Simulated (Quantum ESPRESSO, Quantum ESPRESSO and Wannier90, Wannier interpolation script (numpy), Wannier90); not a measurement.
# Strain and the Hall conductivities of Mo

How sensitive is the Hall response of Mo to the lattice?

Main program and level: Quantum ESPRESSO and Wannier90; PBE, plane waves, spinors with spin–orbit coupling; Wannier interpolation.

**1. The starting structure**

The structure is cubic, space group Im-3m (No. 229). The conventional cell has a = 3.147 Å, b = 3.147 Å, c = 3.147 Å, α = 90.00°, β = 90.00°, γ = 90.00°. Mo has 8 Mo at 2.73 Å nearest.

The cell is taken from the Crystallography Open Database. 

**2. Self-consistent run, Quantum ESPRESSO**

A spin Hall current needs spin–orbit coupling here, so the states are spinors from the start. The run fixes the density and the energy scale for the windows of the Wannier step.

File scf.in:

```
&control
  calculation = 'scf', prefix = 'w', outdir = './tmp', pseudo_dir = './pseudo'
/
&system
  ibrav = 0, nat = 1, ntyp = 1
  ecutwfc = 68
  occupations = 'smearing', smearing = 'fd', degauss = 0.003675
  nbnd = 29
  noncolin = .true., lspinorb = .true.
/
&electrons
  conv_thr = 1e-09, mixing_beta = 0.4, mixing_mode = 'plain', electron_maxstep = 100
/
CELL_PARAMETERS angstrom
 -1.57341500 1.57341500 1.57341500
 1.57341500 -1.57341500 1.57341500
 1.57341500 1.57341500 -1.57341500
ATOMIC_SPECIES
 Mo 1.0 Mo.upf
ATOMIC_POSITIONS crystal
 Mo 0.00000000 0.00000000 0.00000000
K_POINTS automatic
 9 9 9 0 0 0
```

Run with:

```console
OMP_NUM_THREADS=1 mpirun -n 4 pw.x -nk 4 -in scf.in > scf.out
```

What it wrote:

```text
[excerpt: banner, timings and solver notes left out]
Program PWSCF v.7.5 starts
     bravais-lattice index     =            0
     lattice parameter (alat)  =       5.1499  a.u.
     unit-cell volume          =     105.1445 (a.u.)^3
     number of atoms/cell      =            1
     number of atomic types    =            1
     number of electrons       =        14.00
     number of Kohn-Sham states=           29
[...]
Called by electrons:
     Called by c_bands:
     Called by *egterg:
     Called by h_psi:
                                        0.00s GPU  (     295 calls)
     General routines
     Parallel routines
=------------------------------------------------------------------------------=
   JOB DONE.
=------------------------------------------------------------------------------=
=------------------------------------------------------------------------------=
   JOB DONE.
=------------------------------------------------------------------------------=
[key lines of the parts left out:]
!    total energy              =    -140.54741425 Ry
the Fermi energy is    21.4331 ev
convergence has been achieved in   8 iterations
```

The job ended after 8.5 s (4 MPI ranks of Arm Neoverse V1, shared host; 33 s of CPU time).

This step gave:

| Property | Result |
| --- | --- |
| Fermi energy | 21.43 eV |

The run, held to time reversal, converged; its Fermi energy lies at 21.43 eV on this program's zero.

**3. States on the Wannier mesh**

This interface needs every point of a uniform mesh, without symmetry, and many empty states for the outer window.

File nscf.in:

```
&control
  calculation = 'nscf', prefix = 'w', outdir = './tmp', pseudo_dir = './pseudo', verbosity = 'low'
/
&system
  ibrav = 0, nat = 1, ntyp = 1
  ecutwfc = 68
  occupations = 'smearing', smearing = 'fd', degauss = 0.003675
  nbnd = 46
  noncolin = .true., lspinorb = .true.
  nosym = .true., noinv = .true.
/
&electrons
  conv_thr = 1e-09, mixing_beta = 0.4, mixing_mode = 'plain', electron_maxstep = 100, diago_full_acc = .true.
/
CELL_PARAMETERS angstrom
 -1.57341500 1.57341500 1.57341500
 1.57341500 -1.57341500 1.57341500
 1.57341500 1.57341500 -1.57341500
ATOMIC_SPECIES
 Mo 1.0 Mo.upf
ATOMIC_POSITIONS crystal
 Mo 0.00000000 0.00000000 0.00000000
K_POINTS crystal
216
 0.0000000000 0.0000000000 0.0000000000 0.00462963
 0.0000000000 0.0000000000 0.1666666667 0.00462963
 0.0000000000 0.0000000000 0.3333333333 0.00462963
 ... (the rest of the uniform mesh)
```

Run with:

```console
OMP_NUM_THREADS=1 mpirun -n 4 pw.x -nk 4 -in nscf.in > nscf.out
```

What it wrote:

```text
[excerpt: banner, timings and solver notes left out]
[banner, memory and clock lines left out]
     bravais-lattice index     =            0
     lattice parameter (alat)  =       5.1499  a.u.
     unit-cell volume          =     105.1445 (a.u.)^3
     number of atoms/cell      =            1
     number of atomic types    =            1
     number of electrons       =        14.00
     number of Kohn-Sham states=           46
     kinetic-energy cutoff     =      68.0000  Ry
     charge density cutoff     =     272.0000  Ry
[...]
Dense  grid:     7935 G-vectors     FFT dimensions: (  27,  27,  27)
     The potential is recalculated from file :
     ./tmp/w.save/charge-density
     Starting wfcs are   20 randomized atomic wfcs +   26 random wfcs
     Band Structure Calculation
     End of band structure calculation
     Number of k-points >= 100: set verbosity='high' to print the bands.
     the Fermi energy is    21.4245 ev
     (compare with:    21.4331 eV, computed in scf)
     XML data file, pseudopotentials, collected wavefunctions
                                        0.00s GPU  (    1898 calls)
                                        0.00s GPU  (    1898 calls)
```

Run time: 70 s. Hardware: 4 MPI ranks; 4.6 min of CPU time.

**4. The interface to Wannier90**

Overlaps between neighbouring points give spreads and the position operator; the spin matrices serve the spin current.

File pw2wan.in:

```
&inputpp
  outdir = './tmp', prefix = 'w', seedname = 'w'
  write_mmn = .true., write_amn = .true., write_spn = .true., spn_formatted = .true.
/
```

Run with:

```console
OMP_NUM_THREADS=1 mpirun -n 4 pw2wannier90.x -in pw2wan.in > pw2wannier90.out
```

What it wrote:

```text
[excerpt: banner, timings and solver notes left out]
[banner, memory and clock lines left out]
     Reading nscf_save data
     ./tmp/w.save/
     IMPORTANT: XC functional enforced from input :
     Exchange-correlation= PBE
                           (   1   4   3   4   0   0   0)
     Any further DFT definition will be discarded
     Please, verify this is what you really want
     Reading collected, re-writing distributed wavefunctions
      Spin CASE ( non-collinear )
  Wannier mode is: standalone
  -----------------
  *** Reading nnkp
  -----------------
[...]
0.000000    0.000000    0.000000  1  1  1    1.000000
[... cut ...]
  *** Compute  A projections
  Number of local k points =      216
  AMN calculated
  ---------------
  *** Compute  M
  ---------------
  Number of local k points =      216
  MMN calculated
  ------------------
  *** Compute  Spin
  ------------------
  Number of local k points =      216
  SPIN calculated
  *** Orbital terms are not computed
  *** SHC terms are not computed
  ----------------
  *** Write bands
  ----------------
  *** Plot info is not printed
  *** Parity info is not printed
  ------------
  *** Stop pp
  ------------
     Internal routines:
     Internal routines:
```

It took 25 s on 4 MPI ranks.

**5. Wannier90**

The subspace is chosen for smoothness across the zone with the frozen states kept; with no localisation steps the functions are the projections of the trial orbitals on that subspace.

File w.win:

```
num_wann = 18
num_bands = 38
exclude_bands = 1-8
dis_win_max = 62.33
dis_froz_max = 24.43
dis_num_iter = 100
dis_conv_tol = 1e-7
dis_mix_ratio = 0.8
num_iter = 0
conv_tol = 1e-6
conv_window = 4
num_print_cycles = 50
guiding_centres = true
spinors = true
spn_formatted = true
write_u_matrices = true
begin projections
f=0.000000,0.000000,0.000000:s;p;d
end projections
begin unit_cell_cart
ang
 -1.57341500 1.57341500 1.57341500
 1.57341500 -1.57341500 1.57341500
 1.57341500 1.57341500 -1.57341500
end unit_cell_cart
begin atoms_frac
Mo 0.00000000 0.00000000 0.00000000
end atoms_frac
mp_grid = 6 6 6
begin kpoints
 0.0000000000 0.0000000000 0.0000000000
 0.0000000000 0.0000000000 0.1666666667
 0.0000000000 0.0000000000 0.3333333333
 ... (the rest of the uniform mesh)
end kpoints
```

Run with:

```console
OMP_NUM_THREADS=1 mpirun -n 4 wannier90.x w > wannier90.out
```

What it wrote:

```text
[excerpt: banners, tables of k-points and intermediate centres left out]
                                    SYSTEM
                                    ------
                              Lattice Vectors (Ang)
                    a_1    -1.573415   1.573415   1.573415
                    a_2     1.573415  -1.573415   1.573415
                    a_3     1.573415   1.573415  -1.573415
                   Unit Cell Volume:      15.58080  (Ang^3)
                        Reciprocal-Space Vectors (Ang^-1)
                    b_1     0.000000   1.996671   1.996671
[...]
|    Tag                                                Ncalls|
 |---------------------------------------------------------------------------|
 |kmesh: get                                        :         1|
 |overlap: read                                     :         1|
 |dis: main                                         :         1|
 |wann: main                                        :         1|
 |plot: main                                        :         1|
 *---------------------------------------------------------------------------*
 All done: wannier90 exiting
```

Read from the output:

```yaml
gauge_invariant_spread: 16.47 Å²
diagonal_spread: 2.89e-4 Å²
off_diagonal_spread: 11.32 Å²
total_spread: 27.79 Å²
```

Interpolated by postw90 (geninterp) along a path through the zone, the model misses the run's bands near the Fermi energy by 9.4 meV r.m.s. (43 meV at most).

**6. Berry-phase sums**

Now the model is summed over the zone. Several meshes show the convergence; the finer ones use the symmetry of the state to skip equivalent points.

A script takes Wannier90's subspace and gauge as they are, with no iterations of its own, and reads the exact spin matrices. Pairs of states closer than 0.02 eV are damped in the spin and orbital sums (the key broadening serves the optics alone). Meshes are rounded to multiples of the Wannier mesh, and the results are averaged over the point group, which imposes its zeros and equalities. 

File berry.in:

```
seed = w
model = wannier90
reduce_mesh = true
fermi_energy = 21.43306
temperature = 300
threads = 4
electrons = 6
meshes = 42 42 42  96 96 96  144 144 144
outer_window = 14.02 62.33
frozen_window = 14.02 24.43
broadening = 0.2
```

Run with:

```console
python berry.py berry.in
```

What it wrote:

```text
Wannier interpolation of Berry-phase quantities

 bands 38, functions 18, k-points 216 (6 6 6), neighbours 12
 states in the outer window: 30 to 36; frozen: 4 to 12
 subspace: Omega_I = 16.4686 A^2 [...]; least singular value of the projections 5.23e-02; [...]; share on the trial orbitals 0.9799
 total spread 27.7936 A^2
   n      centre (A)                     spread (A^2)
   1    0.0000    0.0000    0.0000     2.2153
   2    0.0000    0.0000    0.0000     2.2153
   3    0.0000    0.0000    0.0000     2.2949
   4    0.0000    0.0000    0.0000     2.2949
   5    0.0000    0.0000    0.0000     2.2949
   6    0.0000    0.0000    0.0000     2.2949
[...]
sums are averaged over 96 operations of the point group (48 with time reversal)
 Fermi level of the model for 6 electrons at 300 K: 21.4826 eV (+50 meV from the typed one)
 model ready after 5 s

 anomalous Hall conductivity at the Fermi level (S/cm)
   mesh            T = 0: yz          zx          xy    |  T: yz          zx          xy       seconds   points summed
   42   42   42          0.0         0.0         0.0  |         0.0         0.0         0.0      11.2     74088
   96   96   96          0.0         0.0         0.0  |         0.0         0.0         0.0       4.8     31320
  144  144  144          0.0         0.0         0.0  |         0.0         0.0         0.0      13.3     89208
 mesh 42 42 42: spin Hall z:xy x:yz y:zx    -260.3    -260.3    -260.3; orbital    5268.7    5268.7    5268.7; Nernst   0.000   0.000   0.000
 mesh 96 96 96: spin Hall z:xy x:yz y:zx    -262.2    -262.2    -262.2; orbital    5271.4    5271.4    5271.4; Nernst   0.000   0.000   0.000
 mesh 144 144 144: spin Hall z:xy x:yz y:zx    -262.9    -262.9    -262.9; orbital    5269.8    5269.8    5269.8; Nernst   0.000   0.000   0.000
 largest part removed by the averaging on the shifted mesh 42 42 42 (noise of model and mesh): ahc 0, shc 4, ohc 65

 at the Fermi level, T = 300 K: states below 6.001, density of states 0.581 /eV a cell
[...]
plasma energies xx yy zz (eV):    8.483    8.483    8.483
[...]
spin Hall conductivity ((hbar/e) S/cm); rows current, columns field
   x         0.0        0.0        0.0
             0.0        0.0     -262.9
             0.0      262.9        0.0
   y         0.0        0.0      262.9
             0.0        0.0        0.0
          -262.9        0.0        0.0
   z         0.0     -262.9        0.0
           262.9        0.0        0.0
             0.0        0.0        0.0
 orbital (atom-centred) Hall conductivity ((hbar/e) S/cm); rows current, columns field
   x         0.0        0.0        0.0
             0.0        0.0     5269.8
             0.0    -5269.8        0.0
   y         0.0        0.0    -5269.8
             0.0        0.0        0.0
          5269.8        0.0        0.0
   z         0.0     5269.8        0.0
         -5269.8        0.0        0.0
             0.0        0.0        0.0
[...]
done after 34 s
```

The job ended after 34 s (4 threads; peak memory 0.33 GiB; 2.1 min of CPU time).

Counting electrons on the dense mesh moves the Fermi energy by +50 meV from the typed one; the mesh and smearing of the self-consistent run and the miss of the model all enter. All sums of the script use the moved value.

The model follows the run's bands within 1.5 eV of the Fermi energy to 9.4 meV r.m.s. and 43 meV at worst, inside the 50 and 400 meV that were set as limits.

On the meshes from coarse to fine the spin Hall component z:xy at 300 K reads -260, -262 and -263 (hbar/e) S/cm. The last step changes it by under 1 %, so at the Fermi energy the sum has settled for this model.

T = 300 K, mesh [144, 144, 144]. Spin Hall conductivity, z:xy = x:yz = y:zx against shift of the Fermi energy, zero at the neutral filling:

shift of the Fermi energy (eV), spin Hall conductivity, z:xy = x:yz = y:zx ((hbar/e) S/cm) and a bar from the least value:
```
    -1.50       -287 #######
    -1.40       -357 ###
    -1.35       -334 ####
    -1.25       -354 ###
    -1.20       -383 ##
    -1.10       -418 
    -1.00       -404 #
    -0.95       -393 #
    -0.85       -372 ##
    -0.75       -356 ###
    -0.70       -349 ###
    -0.60       -336 ####
    -0.55       -327 #####
    -0.45       -307 ######
    -0.35       -292 ######
    -0.30       -286 #######
    -0.20       -277 #######
    -0.10       -269 ########
    -0.05       -266 ########
     0.00       -263 ########
     0.05       -260 ########
     0.10       -257 ########
     0.20       -249 #########
     0.30       -239 #########
     0.35       -234 #########
     0.45       -226 ##########
     0.55       -220 ##########
     0.60       -216 ##########
     0.70       -211 ##########
     0.75       -209 ###########
     0.85       -203 ###########
     0.95       -194 ###########
     1.00       -190 ############
     1.10       -177 ############
     1.20       -179 ############
     1.25       -157 #############
     1.35        -16 ####################
     1.40         93 ##########################
     1.50        176 ##############################
```

**7. SCF on spinors, Quantum ESPRESSO**

The cell is changed (axial strain -0.040, counted from the unstrained cell), and the chain is run anew.

The cell differs from the one that the last finished run ended in (α 109.5 → 107.9°, β 109.5 → 107.9°, γ 109.5 → 112.7°; other edges change by under 0.2 %).

scf.in, as its differences from that of step 2:

```diff
@@ -14,5 +14,5 @@
 CELL_PARAMETERS angstrom
- -1.57341500 1.57341500 1.57341500
- 1.57341500 -1.57341500 1.57341500
- 1.57341500 1.57341500 -1.57341500
+ -1.60585996 1.60585996 1.51047840
+ 1.60585996 -1.60585996 1.51047840
+ 1.60585996 1.60585996 -1.51047840
 ATOMIC_SPECIES
```

Run with:

```console
OMP_NUM_THREADS=1 mpirun -n 4 pw.x -nk 4 -in scf.in > scf.out
```

What it wrote:

```text
[excerpt: banner, timings and solver notes left out]
[banner, memory and clock lines left out]
     bravais-lattice index     =            0
     lattice parameter (alat)  =       5.1542  a.u.
     unit-cell volume          =     105.1445 (a.u.)^3
     number of atoms/cell      =            1
     number of atomic types    =            1
     number of electrons       =        14.00
     number of Kohn-Sham states=           29
[...]
The total energy is F=E-TS. E is the sum of the following terms:
     one-electron contribution =     -17.65842070 Ry
     hartree contribution      =      17.68894288 Ry
     xc contribution           =     -20.63739249 Ry
     ewald contribution        =    -119.93719227 Ry
     convergence has been achieved in   8 iterations
     XML data file, charge density, pseudopotentials, collected wavefunctions
                                        0.00s GPU  (     605 calls)
                                        0.00s GPU  (     605 calls)
[key lines of the parts left out:]
!    total energy              =    -140.54443997 Ry
the Fermi energy is    21.4537 ev
```

The job ended after 17 s (4 MPI ranks).

Numbers from this step:

| Item | Value |
| --- | --- |
| Fermi energy | 21.45 eV |

The run, held to time reversal, converged; its Fermi energy lies at 21.45 eV on this program's zero.

**8. Wannier90**

Wannier90 is run for this member, with no localisation steps.

w.win, as its differences from that of step 5:

```diff
@@ -3,4 +3,4 @@
 exclude_bands = 1-8
-dis_win_max = 62.33
-dis_froz_max = 24.43
+dis_win_max = 62.26
+dis_froz_max = 24.45
 dis_num_iter = 100
@@ -21,5 +21,5 @@
 ang
- -1.57341500 1.57341500 1.57341500
- 1.57341500 -1.57341500 1.57341500
- 1.57341500 1.57341500 -1.57341500
+ -1.60585996 1.60585996 1.51047840
+ 1.60585996 -1.60585996 1.51047840
+ 1.60585996 1.60585996 -1.51047840
 end unit_cell_cart
```

Run with:

```console
OMP_NUM_THREADS=1 mpirun -n 4 wannier90.x w > wannier90.out
```

What it wrote:

```text
[excerpt: banners, tables of k-points and intermediate centres left out]
                                    SYSTEM
                                    ------
                              Lattice Vectors (Ang)
                    a_1    -1.605860   1.605860   1.510478
                    a_2     1.605860  -1.605860   1.510478
                    a_3     1.605860   1.605860  -1.510478
                   Unit Cell Volume:      15.58080  (Ang^3)
                        Reciprocal-Space Vectors (Ang^-1)
                    b_1    -0.000000   1.956330   2.079866
[...]
|    Tag                                                Ncalls|
 |---------------------------------------------------------------------------|
 |kmesh: get                                        :         1|
 |overlap: read                                     :         1|
 |dis: main                                         :         1|
 |wann: main                                        :         1|
 |plot: main                                        :         1|
 *---------------------------------------------------------------------------*
 All done: wannier90 exiting
```

Wannier90's subspace iteration was stopped at its cap, which is common practice; the check of the interpolation is the first test of the model.

Read from the output:

* gauge-invariant spread: 16.50 Å²
* diagonal spread: 2.86e-4 Å²
* off-diagonal spread: 11.44 Å²
* total spread: 27.94 Å²

Interpolated by postw90 (geninterp) along a path through the zone, the model misses the run's bands near the Fermi energy by 12 meV r.m.s. (47 meV at most).

[end of part 1 of 2]

[Logs and program files are shortened in this print: banners, set-up blocks, solver, clock and traceback lines can be left out without a mark of their own.]

[Logs are printed without paths, hosts, clocks, repeated set-up lines and the standing remarks that a program may print on its own settings, such as how far it seeks lower states.]

[Hosts, paths, dates, database ids (printed as entryN), source tags and the programs' standing remarks are cut or masked in the printed files.]

[Where a cell is said to come from a database of computed structures, the database is the Materials Project.]

[Lattice constants of own cells that a recipe calls measured were typed without a cited source.]
